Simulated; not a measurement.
# TePb (Fm-3m): spin-orbit coupling beyond the local functionals

Wanted: gaps of TePb (Fm-3m) with and without spin-orbit coupling, with cost.

Calculated with the unnamed code; density functionals with and without spin-orbit coupling, plane waves, PAW.

**The experiments to reproduce.**

- Gap 0.19 eV: direct gap at L; earlier experiment (Expt. column of Table 1); 4 K; bulk crystal (literature value) (quoted in “Electronic band structure of epitaxial PbTe (111) thin films observed by angle-resolved photoemission spectroscopy”, 2017, arxiv:1704.07516).

- Gap 0.32 eV: direct gap at L; earlier experiment (Expt. column of Table 1); 300 K; bulk crystal (literature value) (quoted in “Electronic band structure of epitaxial PbTe (111) thin films observed by angle-resolved photoemission spectroscopy”, 2017, arxiv:1704.07516).

- Gap 0.37 eV: thermally activated gap from Seebeck maximum; Seebeck coefficient maximum; bulk crystal (Bridgman-grown p-type crystal, maximum near 450-500 K) (“Site-Specific Contributions to the Band Inversion in a Topological Crystalline Insulator”, 2015, arxiv:1506.06328).

## Step 1: Starting point

Symmetry: Fm-3m, No. 225, cubic system. The conventional cell has a = 6.462 Å, b = 6.462 Å, c = 6.462 Å, α = 90.00°, β = 90.00°, γ = 90.00°. Te has 6 Pb at 3.23 Å nearest. Nearest to Pb lie 6 Te at 3.23 Å. Farther neighbours and most contacts between anions are not listed.

The cell and positions come from the Crystallography Open Database and are kept as given unless a step says otherwise. Spin-orbit coupling is left out unless a step names it. The default PAW set here is soft_2. Its files were made with PBE.

## Step 2: HSE06, 4×4×4 mesh

This step: DFT, HSE06, plane waves, PAW.

Contents of input.yaml:

```yaml
crystal:
  lattice:
    - [0.0, 3.231, 3.231]
    - [3.231, 0.0, 3.231]
    - [3.231, 3.231, 0.0]
  atoms:
    - { symbol: Te, position: [0.5, 0.5, 0.5] }
    - { symbol: Pb, position: [0.0, 0.0, 0.0] }
kpoints:
  mp_grid: { grid: [4, 4, 4] }
  band_path:
    path:
      - [0.0, 0.0, 0.0]
      - [0.5, 0.0, 0.5]
      - [0.625, 0.25, 0.625]
      - [0.375, 0.375, 0.75]
      - [0.5, 0.5, 0.5]
      - [0.5, 0.25, 0.75]
    npoints: 1
hamiltonian:
  xc: hse06
scf:
  occupations: { method: fixed }
  n_extra_bands: 4
output:
  eigenvalues: true
```

Run with:

```bash
$ dft run input.yaml --threads 3 --pin off --max-ram 92160MiB --backend cuda --events-out ev --progress --plain --runs-dir out --devices 1 --max-vram 13GiB
```

Numbers of over 12 decimals in the logs are rounded to 6 here.

The log of the run:

```text
scf.n_extra_bands = 4 over 15 filled bands (N_el = 30.0): the run solves 19 bands
GPUs: using 1 of 1 available (devices: 1).
Engine: dft, x86_64-unknown-linux-gnu
Pseudopotentials: kind: paw
Pseudopotential: Te, paw, valence charge 16, recommended cutoff 420 eV (normal), Te.paw
Pseudopotential: Pb, paw, valence charge 14, recommended cutoff 420 eV (normal), Pb.paw
Functional definition: HSE06
  parameter a = 0.25
  parameter omega = 0.11/bohr
  exchange = pbe_x - a*pbe_x_sr(omega) + a*exact_x_sr(omega)
  correlation = pbe_c
davidson cushion auto → on  (no smearing: the cushion is to keep the highest requested band from converging to the state above it; pin scf.eigensolver.cushion to override)
device memory: the entry about to start is reckoned to put 1.0 GiB on a device that reports 47.3 GiB free (of which the cap on the GPU budget leaves the run 13.0 GiB)
GPU FFT provider: cuFFT
GPU libraries: cuBLAS 13.8.2, cuFFT 12.4.0, cuSOLVER 12.3.4
Crystal: 2 atoms, lattice volume = 67.459 Å³
Basis set: ecut = 420 eV, 1363 PW (Γ)
Bands: 19, of which v1, the nominal top of the filled ones, is band 15 counted from 1 (14 counted from 0)
Symmetry: 48 space group operations
Space group: Fm-3m (ITA 225), of the structure as read, at distance tolerance 4.1e-5 Å
k-points: 8 of 64
Non-local potential: Te, projectors of the file, l = 0: 2, l = 1: 2, l = 2: 2, l = 3: 2
Non-local potential: Pb, projectors of the file, l = 0: 2, l = 1: 2, l = 2: 2, l = 3: 2
PAW form: soft (Blöchl's): semilocal exchange-correlation on the pseudo side does not see the compensation charge
PAW frozen core: Te, regenerated for the run's functional, and the local potential with it (the file was generated under x = pbe(κ = 0.804, μ = 0.219515), c = pbe(β = 0.066725))
PAW frozen core: Pb, regenerated for the run's functional, and the local potential with it (the file was generated under x = pbe(κ = 0.804, μ = 0.219515), c = pbe(β = 0.066725))
PAW one-centre angular grid: Te, 590 points (default); XC on 64 Gauss nodes
PAW one-centre angular grid: Pb, 590 points (default); XC on 64 Gauss nodes
Initial density: superposition of atomic densities (neutral atoms: chi_scale 0, normalization atom), corrected by the library's trained network
Initial wavefunctions: pseudopotential atomic-orbital guess
GPU buffer pool allocated for 32768 grid points (all kernels)
GPU transforms: local potential and band sums: pruned to the plane-wave sphere, on 30×32×32
Functional: x = pbe(κ = 0.804, μ = 0.219515), c = pbe(β = 0.066725), warm-up for x = pbe(κ = 0.804, μ = 0.219515) + 0.25 (exact − pbe) at short range (hse, ω = 0.207870 Å⁻¹), c = pbe(β = 0.066725); HSE06 as pw.x's `hse` composes it (authors' and Libxc's form: `xc: wpbeh`)
[...]
GPU libraries: cuBLAS 13.8.2, cuFFT 12.4.0, cuSOLVER 12.3.4
GPU buffer pool allocated for 32768 grid points (all kernels)
GPU transforms: local potential and band sums: pruned to the plane-wave sphere, on 30×32×32
Exchange kernel: α = 0.2500, screened, ω = 0.2079 Å⁻¹, Wigner–Seitz truncation, v(0) = 1039.9895 eV·Å³, q-mesh 4×4×4, nearest image of the exchange supercell L = 18.28 Å, pair-density grid 18×18×18, without the augmentation charges, whose exchange is taken in its separable form by FFT convolution over the k-point mesh (sized by the pseudopotential files, 25×25×25 at the most), smooth part of the exact exchange by density-matrix convolution in up to 1.74 GiB of GPU memory as planned if the GPU has room (build and FFT work areas not counted)
Frozen-core exchange: fock
SCF iter   1: F=—  HF=-18895.288631 eV  |F-HF|=—  |Δ(HF+E_count)|=         —  Δρ=3.68e-5  dr2=1.62e-6  ethr=9.57e-7  ⟨swp⟩=2.2  Hψ=338  notcnv=0
preconditioner: auto → none  [insulator: Δε(μ)=1.119 eV  Ē_g=16.489 eV  n_scr=14 (ndim 8)  ℏωp=20.2 eV  f_vac=0.013]
iter 2 solved again at ethr=9.77e-11 eV; its pass at ethr=5.17e-9 eV (dr2=2.93e-8 eV) is discarded
SCF iter   2: F=-18895.288631 eV  HF=-18895.288631 eV  |F-HF|=1.12e-8  |Δ(HF+E_count)|=   9.66e-8  Δρ=1.15e-5  dr2=6.41e-8  ethr=9.77e-11  ⟨swp⟩=2.9  Hψ=886  notcnv=0
SCF 3 converged in 2 iterations: F = -18895.288631 eV  dr2 = 6.41e-8
hybrid outer 2: dexx = +1.573e-7 eV, tail = 1.46e-7 eV, Δε = 2.56e-3 eV (about 3.00e-4 eV left of the loop's levels)
device memory: the entry about to start is reckoned to put 0.4 GiB on a device that reports 47.1 GiB free (of which the cap on the GPU budget leaves the run 13.0 GiB)
NSCF: frozen V_eff on 6 k-points
hybrid SCF converged: 2 outer / 8 inner (+3 warm-up), last move |dexx| = 1.57e-7 eV, tail = 1.46e-7 eV
Stability not checked: this state was not tested for a lower state beside it, because the functional holds exact exchange (a hybrid, or Hartree-Fock), whose exchange loop this test does not read (fock_operator; see scf.lower_state_search)
Free energy (F): -18895.288631 eV
Frozen-core exchange: fock
Harris-Foulkes:  -18895.288631 eV  (|F-HF|=1.12e-8)
Internal energy: -18895.288631 eV  (E = F + TS)
E sigma→0 (E₀):  -18895.288631 eV
Fermi energy:    8.445074 eV
--- Per-component energies (eV) ---
  E_band       = -372.773007
  E_kinetic    = 467.353872
  E_local      = -2383.781443  (includes V_loc(G=0)·N_el)
  E_nonlocal   = 38.453238
  E_hartree    = 1257.035355
  E_xc         = -276.249262
  E_vxc        = -190.022848  (∫ρ·V_xc dr)
  E_exx        = -76.509426  (= α·E_x^exact, valence–valence)
  E_paw        = -15068.821854  (= ΣΔE_a)
  E_vpaw       = -665.826583  (= ΣTr[D̂ρ^β])
  E_aug_tail   = -0.000148  (compensation charges beyond the density's cutoff)
  E_ewald      = -2852.919164
  E_core_change = 0.150202  (= ΣΔE_core)
  E_smearing   = -0.000000  (= −TS)
  E_closure    = -0.000000  (closes the sum)
  Σ components = -18895.288631   (vs F -18895.288631, Δ=0.00e0)
--- Band table (eV; the first three rows and the last of 8) ---
  k-point 0: bands = [... 11 lower, 2.5547, 6.8575, 6.8575, 6.8575, 13.1802, 13.1802, 13.1802, 14.8176]
  k-point 1: bands = [... 11 lower, 0.8521, 7.0345, 7.0345, 7.7378, 11.0220, 11.3508, 11.3508, 14.9918]
  k-point 2: bands = [... 11 lower, -0.9591, 7.3315, 7.3315, 8.4451, 9.5635, 10.0736, 10.0736, 17.5550]
  k-point 7: bands = [... 11 lower, -0.2244, 4.1605, 4.1605, 7.9742, 10.5501, 14.2922, 14.2922, 16.0705]
```

It took 11 s on 1 × NVIDIA H100 80GB HBM3 (shared by 6 runs) with 3 threads of AMD EPYC 7R13 (Zen 3), shared host; peak memory 1.1 GiB.

Numbers from this step:

```
gap                     : 1.118 eV
valence top at          : L
conduction bottom at    : L
least direct gap        : 1.118 eV
exact-exchange fraction : 0.25
```

The gap is direct, at (0.500, 0.500, 0.500).

## Step 3: HSE06+SOC, 4×4×4 mesh

Spin-orbit coupling can split or shift the edges; a non-collinear run measures by how much.

This step: DFT, HSE06 with spin-orbit coupling, plane waves, PAW.

input.yaml, as its differences from that of step 2:

```diff
@@ -22,5 +22,12 @@
 scf:
-  occupations: { method: fixed }
-  n_extra_bands: 4
+  occupations: { method: fermi_dirac, width: 0.02 }
+  n_extra_bands: 8
+magnetization:
+  noncollinear: true
+  spin_orbit: true
 output:
   eigenvalues: true
+  write_density: true
+  write_potential: true
+  elf: true
+  volumetric_format: npy
```

The log of the run:

```text
[...]
GPUs: using 1 of 1 available (devices: 1).
[...]
non-collinear run that drives no moment, with spin-orbit: no starting moment large enough to seed its density (crystal.atoms[].spin), no starting occupations that ask for one, no magnetisation constraint and no magnetic field, so the semilocal B_xc is pinned to zero
[...]
GPU FFT provider: cuFFT
GPU libraries: cuBLAS 13.8.2, cuFFT 12.4.0, cuSOLVER 12.3.4
Crystal: 2 atoms, lattice volume = 67.459 Å³
Basis set: ecut = 420 eV, 1363 PW (Γ)
Bands: 38, of which v1, the nominal top of the filled ones, is band 30 counted from 1 (29 counted from 0)
Symmetry: 48 space group operations + 48 with time reversal
[...]
k-points: 8 of 64
Projection manifold: j_resolved (fully-relativistic pseudo-atomic orbitals)
[...]
GPU buffer pool allocated for 32768 grid points (all kernels)
[...]
SCF iter   1: F=—  HF=-18928.692415 eV  |F-HF|=—  |Δ(HF+E_count)|=         —  Δρ=2.38e-2  dr2=1.09e0  dr2_m=0.00e0 (ungated)  ethr=1.00e-1  |M|=0.00e0 ∫|m|=0.00e0 μB  |m|>n=0.0e0 m-floor=0.0e0 τ_xc=0.0e0  β_m=0.30  ⟨swp⟩=6.1  Hψ=1032  notcnv=0
[...]
SCF iter   2: F=—  HF=-18928.404467 eV  |F-HF|=—  |Δ(HF+E_count)|=   2.88e-1  Δρ=7.52e-3  dr2=7.05e-2  dr2_m=0.00e0 (ungated)  ethr=2.43e-4  |M|=0.00e0 ∫|m|=0.00e0 μB  |m|>n=0.0e0 m-floor=0.0e0 τ_xc=0.0e0  β_m=0.34  ⟨swp⟩=4.5  Hψ=1456  notcnv=0  defer=12
[...]
spin=Noncollinear: Kerker preconditioning applied to the charge; magnetization (m_x, m_y, m_z) channels mix plain (no charge-response kernel on spin).
SCF iter   3: F=—  HF=-18928.394803 eV  |F-HF|=—  |Δ(HF+E_count)|=   9.66e-3  Δρ=4.86e-3  dr2=1.23e-2  dr2_m=0.00e0 (ungated)  ethr=2.35e-4  |M|=0.00e0 ∫|m|=0.00e0 μB  |m|>n=0.0e0 m-floor=0.0e0 τ_xc=0.0e0  β_m=0.67  ⟨swp⟩=4.5  Hψ=714  notcnv=0  defer=6
[...]
SCF iter  11: F=-18928.398151 eV  HF=-18928.398151 eV  |F-HF|=9.82e-11  |Δ(HF+E_count)|=   3.14e-9  Δρ=7.94e-7  dr2=2.05e-10  dr2_m=0.00e0 (ungated)  ethr=1.10e-11  |M|=0.00e0 ∫|m|=0.00e0 μB  |m|>n=0.0e0 m-floor=0.0e0 τ_xc=0.0e0  ⟨swp⟩=5.0  Hψ=910  notcnv=0
SCF 1 converged in 11 iterations: F = -18928.398151 eV  dr2 = 2.05e-10
[...]
GPU FFT provider: cuFFT
GPU libraries: cuBLAS 13.8.2, cuFFT 12.4.0, cuSOLVER 12.3.4
Projection manifold: j_resolved (fully-relativistic pseudo-atomic orbitals)
[...]
GPU buffer pool allocated for 32768 grid points (all kernels)
[...]
Frozen-core exchange: fock
[...]
SCF 2 stopped early in 5 iterations: F = -18903.703593 eV  dr2 = 3.16e-6
hybrid outer 1: dexx = +1.769e-2 eV, tail = 9.51e-5 eV
GPU FFT provider: cuFFT
GPU libraries: cuBLAS 13.8.2, cuFFT 12.4.0, cuSOLVER 12.3.4
Projection manifold: j_resolved (fully-relativistic pseudo-atomic orbitals)
GPU buffer pool allocated for 32768 grid points (all kernels)
[...]
Frozen-core exchange: fock
[...]
SCF 3 converged in 4 iterations: F = -18903.703567 eV  dr2 = 2.17e-8
[...]
NSCF: frozen V_eff on 6 k-points
[...]
Magnetization: |M| = 0.0000 μB,  M = (+0.0000, +0.0000, +0.0000) μB
Absolute magnetization: 0.0000 μB (∫|m|)
  site 0: m = (+0.0000, +0.0000, +0.0000) μB, |m| = 0.0000 μB  (R = 1.33 Å)
  site 1: m = (+0.0000, +0.0000, +0.0000) μB, |m| = 0.0000 μB  (R = 1.33 Å)
Free energy (F): -18903.703567 eV
Frozen-core exchange: fock
[...]
Internal energy: -18903.703230 eV  (E = F + TS)
E sigma→0 (E₀):  -18903.703399 eV
Entropy (-TS):   -0.000336 eV (-0.168 meV/atom)
Fermi energy:    8.616159 eV
[...]
--- Band table (eV; the first three rows and the last of 8) ---
  k-point 0: bands = [... 26 lower, 7.1984, 7.1984, 7.1984, 7.1984, 11.5804, 11.5804, 13.8151, 13.8151, ... 4 higher]
  k-point 1: bands = [... 26 lower, 7.3378, 7.3378, 7.8765, 7.8765, 10.0478, 10.0478, 11.5172, 11.5172, ... 4 higher]
  k-point 2: bands = [... 26 lower, 7.5768, 7.5768, 8.5287, 8.5287, 8.7036, 8.7036, 10.0977, 10.0977, ... 4 higher]
  k-point 7: bands = [... 26 lower, 4.1031, 4.1031, 7.9485, 7.9485, 10.3371, 10.3371, 14.2034, 14.2034, ... 4 higher]
```

Elapsed: 30 s, on 1 × NVIDIA H100 80GB HBM3 (shared by 6 runs) with 3 threads; peak memory 1.4 GiB; 61 s of CPU time.

Numbers from this step:

```yaml
gap: 0.1748 eV
valence_top_at: L
conduction_bottom_at: L
least_direct_gap: 0.1748 eV
exact_exchange_fraction: 0.25
```

The gap by band count is 0.17 eV. The coupling has all but closed it or inverted the bands, so the difference from HSE06 may be no measure of the shift.

## Step 4: Together

Times are wall times on 1 × NVIDIA H100 80GB HBM3 (shared by 6 runs) with 3 threads of AMD EPYC 7R13 (Zen 3), shared host, good to a factor of about two.

| level | gap (eV) | with coupling (eV) | change (eV) | time | with coupling |
| --- | --- | --- | --- | --- | --- |
| HSE06 | 1.12 | 0.17 | −0.94 | 11 s | 30 s |

## Step 5: Results

```json
{
 "HSE06": "1.12 eV",
 "HSE06+SOC": "0.17 eV"
}
```

What this shows: Spin-orbit coupling changes the gap by −0.94 eV and the least direct gap by −0.94 eV. With so narrow a gap beside heavy atoms the bands may invert, and the change is then no simple shift. Against experiment, by HSE06+SOC: the direct gap of 0.17 eV lies −0.02 eV from the measured 0.19 eV (direct, 4 K, quoted 2017); the direct gap of 0.17 eV lies −0.15 eV from the measured 0.32 eV (direct, 300 K, quoted 2017); the gap of 0.17 eV lies −0.20 eV from the measured 0.37 eV (transport, 2015). An exciton line or allowed optical edge lies below the quasiparticle gap by the binding energy; a forbidden edge can push the onset above it. The lattice is static and excitons are left out.

[Paths, hosts, dates, memory and timing lines, banners, echoed tables and standing remarks are left out of the program output.]

[Logs are printed without paths, hosts, clocks, repeated set-up lines and the standing remarks that a program may print on its own settings, such as how far it seeks lower states.]

[Runs of the session that timed out or met a known fault of the program may be left out.]

[Cells called generated may have been cut or substituted from an entry of the Crystallography Open Database or the Materials Project.]

[Hosts, paths, dates, database ids (printed as entryN), source tags and the programs' standing remarks are cut or masked in the printed files.]
